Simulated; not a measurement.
# NaNiO2: parallel and opposed starts, part 3 of 3

A self-consistent run ends on one state, which hangs on the start. Several orders of NaNiO2 are therefore started and their energies compared.

Plane-wave spin-polarised DFT; first run at r²SCAN with U = 2.4 eV on Ni d; each input names its own settings.

So far, largest site moment (μB): step 2 (order 1, typed as ferro ++) 1.02; step 4 (order 3, typed as antiferro q=(0,0,1/2) +−−+) 1.04; step 5 (run 4 (antiferro +−)) 1.02.

In doubt: couplings from runs with rigid moments are approximate, which bears on exchange couplings and what follows from them.

## (6) Start 5: ferro ++

Level of this step: r²SCAN with U = 2.4 eV on Ni d; plane-wave spin-polarised DFT, collinear, default PAW files, self-consistent single point.

The same order again, its shells started from the orbital state of the lowest run.

input.yaml reads:

```yaml
crystal:
  lattice:
    - [2.8555045208, 0.0, 0.0]
    - [0.0, 10.654253009, 0.0]
    - [-1.4211665971, 0.0, 2.6973681556]
  atoms:
    - { symbol: Na, position: [0.691851, 0.25, 0.3671995] }
    - { symbol: Na, position: [0.308149, 0.75, 0.6328005] }
    - { symbol: Ni, position: [0.0, 0.5, 0.0], spin: 2.0 }
    - { symbol: Ni, position: [0.0, 0.0, 0.0], spin: 2.0 }
    - { symbol: O, position: [0.362097, 0.4019715, 0.721958] }
    - { symbol: O, position: [0.637903, 0.5980285, 0.278042] }
    - { symbol: O, position: [0.637903, 0.9019715, 0.278042] }
    - { symbol: O, position: [0.362097, 0.0980285, 0.721958] }
magnetization:
  spin_polarized: true
kpoints:
  mp_grid: { grid: [10, 4, 10] }
hamiltonian:
  xc: r2scan
  hubbard:
    occupation_matrices:
      a2_more:
        matrix:
          - [0.9972, -0.0001, -0.0016, 0.001, 0.0001]
          - [-0.0001, 0.8742, -0.0006, 0.0002, 0.1674]
          - [-0.0016, -0.0006, 0.9947, 0.0021, 0.0007]
          - [0.001, 0.0002, 0.0021, 0.9966, -0.0002]
          - [0.0001, 0.1674, 0.0007, -0.0002, 0.7709]
      a2_less:
        matrix:
          - [0.7279, 0.0013, -0.3461, 0.1163, 0.001]
          - [0.0013, 0.8112, 0.002, -0.001, 0.2873]
          - [-0.3461, 0.002, 0.5511, 0.1507, 0.0008]
          - [0.1163, -0.001, 0.1507, 0.946, 0.0003]
          - [0.001, 0.2873, 0.0008, 0.0003, 0.553]
      a3_more:
        matrix:
          - [0.9972, -0.0001, 0.0016, 0.001, -0.0001]
          - [-0.0001, 0.8742, 0.0006, 0.0002, -0.1674]
          - [0.0016, 0.0006, 0.9947, -0.0021, 0.0007]
          - [0.001, 0.0002, -0.0021, 0.9966, 0.0002]
          - [-0.0001, -0.1674, 0.0007, 0.0002, 0.7709]
      a3_less:
        matrix:
          - [0.7279, 0.0013, 0.3461, 0.1163, -0.001]
          - [0.0013, 0.8112, -0.002, -0.001, -0.2873]
          - [0.3461, -0.002, 0.5511, -0.1507, 0.0008]
          - [0.1163, -0.001, -0.1507, 0.946, -0.0003]
          - [-0.001, -0.2873, 0.0008, -0.0003, 0.553]
    sites:
      - { site: 2, l: d, u_eff: 2.4, starting_ns: [{ spin: up, occupation_matrix: a2_more }, { spin: down, occupation_matrix: a2_less }] }
      - { site: 3, l: d, u_eff: 2.4, starting_ns: [{ spin: up, occupation_matrix: a3_more }, { spin: down, occupation_matrix: a3_less }] }
    projectors: ortho-atomic
scf:
  occupations: { method: fermi_dirac, width: 0.1 }
  lower_state_search: "off"
checkpoint:
  write: ground.run
  compress: false
  write_wavefunctions: false
  write_every: 100000
```

The run is started by

```console
$ dft run input.yaml --threads 4 --pin off --max-ram 8192MiB --backend cpu --events-out ev --progress --plain --runs-dir out
```

Numbers of over 12 decimals in the logs are rounded to 6 here.

Log:

```text
[...]
Crystal: 8 atoms, lattice volume = 82.063 Å³
Basis set: ecut = 500 eV, 2091 PW (Γ), exchange–correlation on 96×320×96 points (64 copies of the dense FFT grid, shifted against one another)
Bands: 50, of which v1, the nominal top of the filled ones, is band 39 counted from 1 (38 counted from 0)
Symmetry: 4 space group operations
[...]
k-points: 156 of 400
[...]
Free energy (F): -16941.094513 eV
[...]
Internal energy: -16941.083096 eV  (E = F + TS)
E sigma→0 (E₀):  -16941.088804 eV
Entropy (-TS):   -0.011417 eV (-1.427 meV/atom)
Fermi energy:    8.663845 eV
[...]
--- Specified on-site occupations, and those of the state reported ---
  electrons in the specified blocks: 16.4456 specified, 16.4492 found
[...]
Occupation matrices written to <dir>
[key lines of the parts left out:]
SCF converged after 20 iterations
Magnetization: 2.0001 μB (40.0000 up, 38.0000 down)
```

Elapsed: 79 s, on 4 threads of Arm Neoverse V1, shared host; peak memory 1.6 GiB.

The run ends ferromagnetic, with moments up to 1.02 μB.

It ends on the same state as the earlier run of this order.

## (7) Ranking

Lowest of the starts tried; no proof of the ground state. Ranking, by row:

```
               typed order        final state  order kept  energy over the lowest (meV an atom)  energy (meV a magnetic atom)  largest moment (μB)  net moment (μB a cell)  atoms
antiferro q=(0,0,1/2) +--+  antiferromagnetic         yes                                     0                             0                1.037                       0     16
                  ferro ++      ferromagnetic         yes                                 1.419                         5.676                1.022                       2      8
              antiferro +-  antiferromagnetic         yes                                 1.549                         6.196                 1.02                       0      8
```

## (8) Against a Heisenberg model

Couplings from a run on the lowest state (rigid moments), the nearest shells, then any above a tenth of the largest J:

```
 pair  distance (Å)  mean J (meV)  range within the shell (meV)
Ni–Ni          2.86         0.491                             0
Ni–Ni          3.05         0.949                             0
Ni–Ni          5.06       -0.0114                             0
Ni–Ni          5.07       -0.0110                             0
Ni–Ni          5.33        -0.200                             0
Ni–Ni          5.39       -0.0463                             0
Ni–Ni          5.71        -0.169                             0
Ni–Ni          6.04       -0.0143                             0
Ni–Ni          6.10         0.356                             0
Ni–Ni          6.11         0.343                             0
```

With E = −Σ J e·e over ordered pairs, summed pair by pair out to 9.80 Å, the orders cost (meV a magnetic atom):

```
               typed order  self-consistent  from the couplings
antiferro q=(0,0,1/2) +--+              0.0                 0.0
                  ferro ++              5.7                -7.1
              antiferro +-              6.2                -6.6
```

## (9) Results

```json
{"lowest state found": "antiferromagnetic (typed antiferro q=(0,0,1/2) +−−+)", "largest site moment in that state": "1.04 μB", "net moment a cell in that state": "0 μB", "next state": "ferromagnetic, 5.68 meV a magnetic atom higher"}
```

Of the runs that finished, the antiferromagnetic state from the start «antiferro q=(0,0,1/2) +−−+» lies lowest, with moments up to 1.04 μB, 5.7 meV a magnetic atom below the next, a ferromagnetic state. The moments on Ni change by no more than 2 % between the orders, so they keep their size. A coupling run on the lowest state with moments reads a negative rotation (-28 meV a cell at q = (0.00, 0.00, 0.00) of its cell, a point of a coarse mesh), so another order, collinear or not, may lie lower; for orders in the ranking the self-consistent energies outweigh this reading. The couplings rank the orders otherwise than the self-consistent runs; why was not tested. Not in the ranking, since the run did not finish: «antiferro q=(1/2,1/2,0) +−+−». These are free energies at a smearing of 0.1 eV; extrapolated to zero width the step to the next state is 6.60 meV a magnetic atom.

What this leaves open: Only 3 distinct end states were reached, which is no proof of the ground state: further patterns and wavevectors are not in the ranking. The cell is a computed entry of a database, at its computed volume; whether it is the phase that this substance takes at low temperature was not checked, so the results belong to this structure alone. The program's own search for lower states was off in the run that this rests on.

[Logs and program files are shortened in this print: banners, set-up blocks, solver, clock and traceback lines can be left out without a mark of their own.]

[Logs are printed without paths, hosts, clocks, repeated set-up lines and the standing remarks that a program may print on its own settings, such as how far it seeks lower states.]

[Hosts, paths, dates, database ids (printed as entryN), source tags and the programs' standing remarks are cut or masked in the printed files.]

[Where a cell is said to come from a database of computed structures, the database is the Materials Project.]
